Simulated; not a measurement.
**V_C (−1) in a 128-atom cell of C (Fd-3m)**

Aim: the structure, spin and electronic states of V_C in C (Fd-3m) with charge −1. The model is a cell of 128 host atoms with 1 C taken out.

Calculated with an electronic-structure code; plane-wave PAW DFT, PBEsol; relaxation and single points of a defect supercell at fixed charge in a uniform background.

**1. The starting structure**

The cell holds 127 atoms: 127 C. Its edges and angles: a = 10.052 Å, b = 10.052 Å, c = 10.052 Å, α = 60.0°, β = 60.0°, γ = 60.0°. It derives from C (space group Fd-3m). Nearest the centre at fractional (0.500, 0.500, 0.500): C85 at 1.54 Å, C54 at 1.54 Å, C78 at 1.54 Å, C84 at 1.54 Å, C77 at 2.51 Å, C53 at 2.51 Å, C55 at 2.51 Å, C83 at 2.51 Å. The cell carries charge −1.

Screening for the image-charge correction: ε∞ = 5.87, ε0 = 5.87, from a response run on this crystal (DFPT, PBEsol) at that run's own cell.

The cell's shortest repeat is 10.1 Å.

The run is spin-polarised, with the moment locked to 3 μB.

**2. Relaxing the atoms, PBEsol**

Each atom starts 0.05 Å or so off its site in a random direction: a symmetric start keeps its symmetry, and would miss off-centre moves and Jahn–Teller distortions. Forces are taken at one point at (¼, ¼, ¼). The cell holds 1 electron more than the neutral one, with a uniform background that keeps it neutral on the whole. The moment is locked at 3 μB to get this spin state; other moments, where tried, are runs of their own.

qm1_M3.relax/input.yaml

```yaml
crystal:
  lattice:
    - [0.0, 1.77688093, 1.77688093]
    - [1.77688093, 0.0, 1.77688093]
    - [1.77688093, 1.77688093, 0.0]
  atoms:
    - { symbol: C, position: [0.0, 0.0, 0.0] }
    - { symbol: C, position: [0.25, 0.25, 0.25] }
  supercell: [4, 4, 4]
  defects: [{ vacancy: 84 }]
total_charge: -1
basis:
  ecutwfc: 420
  xc_grid: 2
hamiltonian:
  xc: pbesol
  pseudopotentials: { kind: paw, paw: { folder: soft_1 }, xc_functional: pbe }
kpoints:
  mp_grid: { grid: [1, 1, 1], shift: [0.25, 0.25, 0.25] }
magnetization:
  spin_polarized: true
  initial_magnetization: 3
  spin_locking: { lock_magnetization: hard }
scf:
  occupations: { method: fixed }
  max_iter: 100
output:
  forces: true
  charged_corrections: { epsilon: 5.87, static_epsilon: 5.87 }
relax:
  f_tol: 0.02
  max_steps: 80
  random_displacement: { amplitude: 0.05, seed: 2448 }
checkpoint:
  write: "../qm1_M3.relax.run"
  compress: false
  write_wavefunctions: true
  write_every: 100000
```

Run with:

```sh
$ dft run input.yaml --threads 8 --pin off --max-ram 15073MiB --backend cpu --events-out ev --progress --plain --runs-dir out
```

Numbers of over 12 decimals in the logs are rounded to 6 here.

The program printed:

```text
[... repeated set-up lines and file paths are left out, and long positions are rounded to six places ...]
Engine: dft, aarch64-unknown-linux-gnu
Pseudopotentials: kind: paw
Pseudopotential: C, paw, valence charge 4, recommended cutoff 420 eV (normal), soft_1/C.paw
Functional definition: PBEsol
  exchange = pbesol_x
  correlation = pbesol_c
Crystal: 127 atoms, lattice volume = 718.100 Å³
Basis set: ecut = 420 eV, 14163 PW (Γ), exchange–correlation on 144×144×144 points (8 copies of the dense FFT grid, shifted against one another)
Bands: 383, of which v1, the nominal top of the filled ones, is band 255 counted from 1 (254 counted from 0)
Symmetry: 1 space group operations
k-points: 1
Non-local potential: C, projectors of the file, l = 0: 2, l = 1: 2, l = 2: 1
PAW form: soft (Blöchl's): semilocal exchange-correlation on the pseudo side does not see the compensation charge
PAW frozen core: C, regenerated for the run's functional, and the local potential with it (the file was generated under x = pbe(κ = 0.804, μ = 0.219515), c = pbe(β = 0.066725))
PAW one-centre angular grid: C, 110 points (default); XC on 64 Gauss nodes
Initial density: superposition of atomic densities (chi_scale 0.1, normalization cell)
Starting moments: Σ|m| = 3 μB on 127 of 127 sites
Initial wavefunctions: pseudopotential atomic-orbital guess
Functional: x = pbesol(κ = 0.804, μ = 0.123457), c = pbesol(β = 0.046)
SCF iter   1: F=—  HF=-31330.247270 eV  |F-HF|=—  |Δ(HF+E_count)|=         —  Δρ=7.08e-2 (↑7.08e-2 ↓7.02e-2)  dr2=9.70e1  dr2_m=1.03e0  M=3.000 μB ∫|m|=3.005 μB  β_m=0.30  ethr=3.10e-3  ⟨swp⟩=4.0  Hψ=2596  notcnv=0  defer=238
preconditioner: auto → Resta (q_TF=auto, 2.576 Å⁻¹)  ε∞=4.3  [insulator: Δε(μ)=2.333 eV  Ē_g=17.167 eV  n_scr=180 (ndim 8)  ℏωp=31.3 eV  f_vac=0.000  ε∞_Penn≈4.3]
spin=Collinear: Resta preconditioning applied to the charge; magnetization (m = ρ↑ − ρ↓) channel mixes plain (no charge-response kernel on spin).
SCF iter   2: F=—  HF=-31313.173150 eV  |F-HF|=—  |Δ(HF+E_count)|=    1.71e1  Δρ=5.13e-2 (↑5.13e-2 ↓5.11e-2)  dr2=5.17e1  dr2_m=5.62e-1  M=3.000 μB ∫|m|=3.009 μB  β_m=0.65  ethr=3.10e-3  ⟨swp⟩=3.0  Hψ=1300  notcnv=0  defer=248
SCF iter   3: F=—  HF=-31293.642998 eV  |F-HF|=—  |Δ(HF+E_count)|=    1.95e1  Δρ=3.74e-3 (↑3.74e-3 ↓3.69e-3)  dr2=1.65e-1  dr2_m=1.21e-3  M=3.000 μB ∫|m|=3.174 μB  β_m=0.79  ethr=3.10e-3  ⟨swp⟩=2.5  Hψ=1047  notcnv=0  defer=252
SCF iter   4: F=—  HF=-31293.786952 eV  |F-HF|=—  |Δ(HF+E_count)|=   1.44e-1  Δρ=1.17e-3 (↑1.14e-3 ↓1.17e-3)  dr2=1.91e-2  dr2_m=2.30e-4  M=3.000 μB ∫|m|=3.178 μB  β_m=0.88  ethr=3.25e-5  ⟨swp⟩=3.0  Hψ=1302  notcnv=0  defer=252
SCF iter   5: F=—  HF=-31293.799685 eV  |F-HF|=—  |Δ(HF+E_count)|=   1.27e-2  Δρ=2.32e-4 (↑2.32e-4 ↓2.17e-4)  dr2=1.36e-3  dr2_m=1.33e-5  M=3.000 μB ∫|m|=3.191 μB  β_m=0.80  ethr=3.75e-6  ⟨swp⟩=2.0  Hψ=1040  notcnv=0  defer=253
SCF iter   6: F=—  HF=-31293.798899 eV  |F-HF|=—  |Δ(HF+E_count)|=   7.86e-4  Δρ=4.56e-5 (↑4.31e-5 ↓4.56e-5)  dr2=2.26e-5  dr2_m=1.89e-6  M=3.000 μB ∫|m|=3.194 μB  β_m=0.90  ethr=2.68e-7  ⟨swp⟩=2.0  Hψ=1035  notcnv=0  defer=248
SCF iter   7: F=-31293.798927 eV  HF=-31293.798929 eV  |F-HF|=2.37e-6  |Δ(HF+E_count)|=   3.08e-5  Δρ=1.44e-5 (↑1.44e-5 ↓1.35e-5)  dr2=4.14e-6  dr2_m=1.58e-7  M=3.000 μB ∫|m|=3.196 μB  ethr=1.96e-9  ⟨swp⟩=3.5  Hψ=1795  notcnv=0
SCF 1 converged in 7 iterations: F = -31293.798927 eV  dr2 = 4.14e-6
  greatest PAW one-centre occupation: 0.678 electrons in one spin orbital (limit 2), on the C atom at site 53 (counted from 0), in its partial waves of l = 0
relax step   1: F+E_penalty+E_count = -31293.79892708 eV  Δ(F+E_penalty+E_count) = +0.000e0 eV  max|allowed force component| = 3.883e0 eV/Å  Δτ_max = 0.0000 Å  (7 SCF iters, dr2 threshold 1.00e-5 eV, accepted)
[... the SCF cycles and remarks between the steps are left out from here to the last step ...]
relax step   2: F+E_penalty+E_count = -31299.97992535 eV  Δ(F+E_penalty+E_count) = -6.181e0 eV  max|allowed force component| = 1.599e0 eV/Å  Δτ_max = 0.0669 Å  (5 SCF iters, dr2 threshold 1.00e-4 eV, accepted)
relax step   3: F+E_penalty+E_count = -31301.47497555 eV  Δ(F+E_penalty+E_count) = -1.495e0 eV  max|allowed force component| = 1.015e-1 eV/Å  Δτ_max = 0.0467 Å  (5 SCF iters, dr2 threshold 1.00e-4 eV, accepted)
relax step   4: F+E_penalty+E_count = -31301.47312746 eV  Δ(F+E_penalty+E_count) = +1.848e-3 eV  max|allowed force component| = 9.336e-2 eV/Å  Δτ_max = 0.0078 Å  (5 SCF iters, dr2 threshold 6.44e-7 eV, rejected (line search))
relax step   5: F+E_penalty+E_count = -31301.47749294 eV  Δ(F+E_penalty+E_count) = -2.517e-3 eV  max|allowed force component| = 3.469e-2 eV/Å  Δτ_max = 0.0039 Å  (5 SCF iters, accepted)
SCF iter   1: F=—  HF=-31301.478548 eV  |F-HF|=—  |Δ(HF+E_count)|=         —  Δρ=1.36e-4 (↑1.36e-4 ↓1.15e-4)  dr2=2.01e-4  dr2_m=3.08e-5  M=3.000 μB ∫|m|=3.273 μB  β_m=0.30  ethr=3.67e-7  ⟨swp⟩=4.5  Hψ=1447  notcnv=0  defer=252
SCF iter   2: F=—  HF=-31301.478517 eV  |F-HF|=—  |Δ(HF+E_count)|=   3.11e-5  Δρ=9.58e-5 (↑9.58e-5 ↓8.10e-5)  dr2=9.10e-5  dr2_m=1.61e-5  M=3.000 μB ∫|m|=3.273 μB  β_m=0.63  ethr=3.94e-8  ⟨swp⟩=1.5  Hψ=784  notcnv=0  defer=239
SCF iter   3: F=—  HF=-31301.477801 eV  |F-HF|=—  |Δ(HF+E_count)|=   7.15e-4  Δρ=9.12e-6 (↑9.12e-6 ↓8.24e-6)  dr2=8.01e-7  dr2_m=1.86e-7  M=3.000 μB ∫|m|=3.274 μB  β_m=0.66  ethr=1.79e-8  ⟨swp⟩=2.5  Hψ=983  notcnv=0  defer=239
iter 4 did not close the SCF: its close was put off for a magnetic moment that had not settled (scf_convergence_deferred on its scf_iter line)
SCF iter   4: F=-31301.477801 eV  HF=-31301.477801 eV  |F-HF|=2.95e-10  |Δ(HF+E_count)|=   1.14e-7  Δρ=2.46e-6 (↑2.28e-6 ↓2.46e-6)  dr2=6.51e-8  dr2_m=1.18e-8  M=3.000 μB ∫|m|=3.274 μB  β_m=0.77  ethr=1.96e-11  ⟨swp⟩=4.0  Hψ=2263  notcnv=0
SCF iter   5: F=-31301.477801 eV  HF=-31301.477801 eV  |F-HF|=1.02e-10  |Δ(HF+E_count)|=   1.76e-8  Δρ=5.01e-7 (↑4.55e-7 ↓5.01e-7)  dr2=3.09e-9  dr2_m=4.07e-10  M=3.000 μB ∫|m|=3.274 μB  ethr=1.28e-11  ⟨swp⟩=1.0  Hψ=1753  notcnv=0
SCF 6 converged in 5 iterations: F = -31301.477801 eV  dr2 = 3.09e-9
relax step   6: F+E_penalty+E_count = -31301.47780145 eV  Δ(F+E_penalty+E_count) = -3.085e-4 eV  max|allowed force component| = 3.189e-3 eV/Å  Δτ_max = 0.0025 Å  (5 SCF iters, accepted)
NSCF: frozen V_eff on 1 k-points
the band table was solved once a step of the walk had ended and its energy, with any forces and stress, was formed, with the checks that follow a solve (3683 applications of the Hamiltonian). They found nothing against the state; [...]
SCF converged after 5 iterations
Magnetization: 3.0000 μB (256.0000 up, 253.0000 down)
Absolute magnetization: 3.2758 μB (∫|ρ↑−ρ↓|, with the PAW one-centre terms)
Spin contamination: 0.0092 ħ² per cell (⟨S²⟩ above its minimum at these occupations)
Per-site moments (μB) at R_I (Å): [(-0.000188539, 0.634751), (0.00112923, 0.634669), (-0.000207397, 0.634672), [... 124 left out ...]
Free energy (F): -31301.477801 eV
Harris-Foulkes:  -31301.477801 eV  (|F-HF|=1.02e-10)
Internal energy: -31301.477801 eV  (E = F + TS)
E sigma→0 (E₀):  -31301.477801 eV
Fermi energy:    15.017515 (↑ 15.017515, ↓ 12.977569) eV
--- Per-component energies (eV) ---
  E_band       = 2210.878711
  E_kinetic    = 11465.394347
  E_local      = -7191.102826  (includes V_loc(G=0)·N_el)
  E_nonlocal   = 2922.032174
  E_hartree    = 1745.510742
  E_xc         = -6037.374702
  E_vxc        = -7480.301206  (∫ρ·V_xc dr)
  E_paw        = -12205.519172  (= ΣΔE_a)
  E_vpaw       = -996.168094  (= ΣTr[D̂ρ^β])
  E_aug_tail   = 0.002596  (compensation charges beyond the density's cutoff)
  E_ewald      = -22003.100722
  E_core_change = 2.679762  (= ΣΔE_core)
  E_smearing   = -0.000000  (= −TS)
  E_closure    = 0.000000  (closes the sum)
  E_deformation_potential = -21.637893  (in the stress; not in F)
  Σ components = -31301.477801   (vs F -31301.477801, Δ=0.00e0)
--- Forces (eV/Å), atoms counted from 1 ---
  atom   1  C     -0.00016557    -0.00012692     0.00052241
  atom   2  C     -0.00004576    -0.00035824     0.00014631
  [... 50 atoms left out ...]
  atom  53  C     -0.00162863     0.00101720     0.00226490
  atom  54  C     -0.00049207    -0.00018402     0.00026881
  atom  55  C     -0.00221631     0.00147303     0.00187144
  [... 5 atoms left out ...]
  atom  61  C     -0.00204579     0.00102149     0.00158477
  [... 16 atoms left out ...]
  atom  78  C     -0.00040882    -0.00122333     0.00093556
  atom  79  C      0.00074257    -0.00111533     0.00168925
  [... 4 atoms left out ...]
  atom  84  C     -0.00075912    -0.00001510     0.00047544
  atom  85  C      0.00037466    -0.00156076     0.00024021
  [... 6 atoms left out ...]
  atom  92  C     -0.00186149    -0.00147411    -0.00168998
  [... 15 atoms left out ...]
  atom 108  C      0.00184295    -0.00235095     0.00189792
  [... 19 atoms left out ...]
  max |Σ_I F_I| component: 5.23e-6 eV/Å
--- Charged-cell corrections in eV (Makov–Payne, q = -1.000 e, ε = 5.870) ---
  F (periodic)     = -31301.477801  (uncorrected; the corrections below are reported, never added to it)
  E_corr1          = +0.395605  (monopole, q²α_M/2εL)
  F Makov-Payne    = -31301.082197  (F + E_corr1; no measured alignment; for a localised charge, not one spread in a band: unchecked)
  no potential alignment in this run, which stands beside a crystal: run the host's input off dft write-host-input, and read the two finished runs by dft place-levels (neither reads a slab, a wire or a sheet, whose cell leaves a vacuum)
--- Band table (eV) ---
  k-point 0 ↑: bands = ["-8.2199", "-7.3538", "-6.8013", "-6.8013", [... 375 left out ...] "24.3150", "24.3151", "24.3278", "24.3612"]
  k-point 0 ↓: bands = ["-8.2032", "-7.3372", "-6.7856", "-6.7856", [... 375 left out ...] "24.3275", "24.3276", "24.3379", "24.3861"]
--- Relaxed structure (6 steps of the walk, 5 accepted, 0 SCFs on fresh bases) ---
  F+E_penalty+E_count = -31301.47780145 eV   max|allowed force component| = 3.189e-3 eV/Å
  atoms:
    - { symbol: C, position: [0.000700, -0.000362, -0.000246] }
    - { symbol: C, position: [0.063288, 0.062227, 0.062340] }
    [... 50 atoms left out ...]
    - { symbol: C, position: [0.251388, 0.500223, 0.500343] }
    - { symbol: C, position: [0.300312, 0.566585, 0.566705] }
    - { symbol: C, position: [0.251416, 0.500137, 0.748109] }
    [... 5 atoms left out ...]
    - { symbol: C, position: [0.251415, 0.747989, 0.500254] }
    [... 16 atoms left out ...]
    - { symbol: C, position: [0.567651, 0.299244, 0.566709] }
    - { symbol: C, position: [0.501201, 0.250354, 0.748108] }
    [... 4 atoms left out ...]
    - { symbol: C, position: [0.567646, 0.566591, 0.299364] }
    - { symbol: C, position: [0.567492, 0.566422, 0.566541] }
    [... 6 atoms left out ...]
    - { symbol: C, position: [0.501177, 0.747821, 0.500225] }
    [... 15 atoms left out ...]
    - { symbol: C, position: [0.749055, 0.250352, 0.500255] }
    [... 19 atoms left out ...]
```

It took 2.9 min on 8 threads of Arm Neoverse N1, shared host; peak memory 3.3 GiB; 21 min of CPU time.

The steps of the relaxation:

```tsv
step	energy less that of the first step (eV)	largest force component (eV/Å)
1	0.0000	3.8832
2	-6.1810	1.5986
3	-7.6760	0.1015
4	-7.6742	0.0934
5	-7.6786	0.0347
6	-7.6789	0.0032
```

Relaxation step 4 was tried and not accepted.

The atoms that moved most (Å, from the sites as typed, ahead of the random displacement, the mean shift of all atoms taken out):

```tsv
atom	dx	dy	dz	length
C78	-0.060	0.063	-0.061	0.106
C54	0.063	-0.060	-0.060	0.106
C84	-0.060	-0.060	0.063	0.106
C85	0.060	0.061	0.060	0.105
C116	0.006	-0.010	-0.010	0.016
C92	-0.010	0.006	-0.010	0.015
C86	-0.010	-0.010	0.006	0.015
C77	0.009	0.008	0.009	0.014
```

The largest force component ends at 0.0032 eV/Å, within the tolerance of 0.02 eV/Å. The energy fell by 7.68 eV, counted from the randomly displaced start.

The atoms nearest to the centre after the run:

```tsv
atom	distance (Å)
C54	1.639
C85	1.645
C84	1.647
C78	1.648
C61	2.496
C53	2.496
C55	2.496
C92	2.498
C86	2.499
C90	2.501
C83	2.501
C77	2.501
C79	2.502
C116	2.503
C114	2.506
C108	2.506
```

[end of part 1 of 2]

[Logs are printed without paths, hosts, clocks, repeated set-up lines and the standing remarks that a program may print on its own settings, such as how far it seeks lower states.]

[Hosts, paths, dates, database ids (printed as entryN), source tags and the programs' standing remarks are cut or masked in the printed files.]

[A defect's name tells the site on which it was built; relaxed atoms can leave that site.]

[For some hosts the program warned that the k-mesh of the response run may be too coarse for force constants and the static dielectric constant; such warnings are not shown here.]
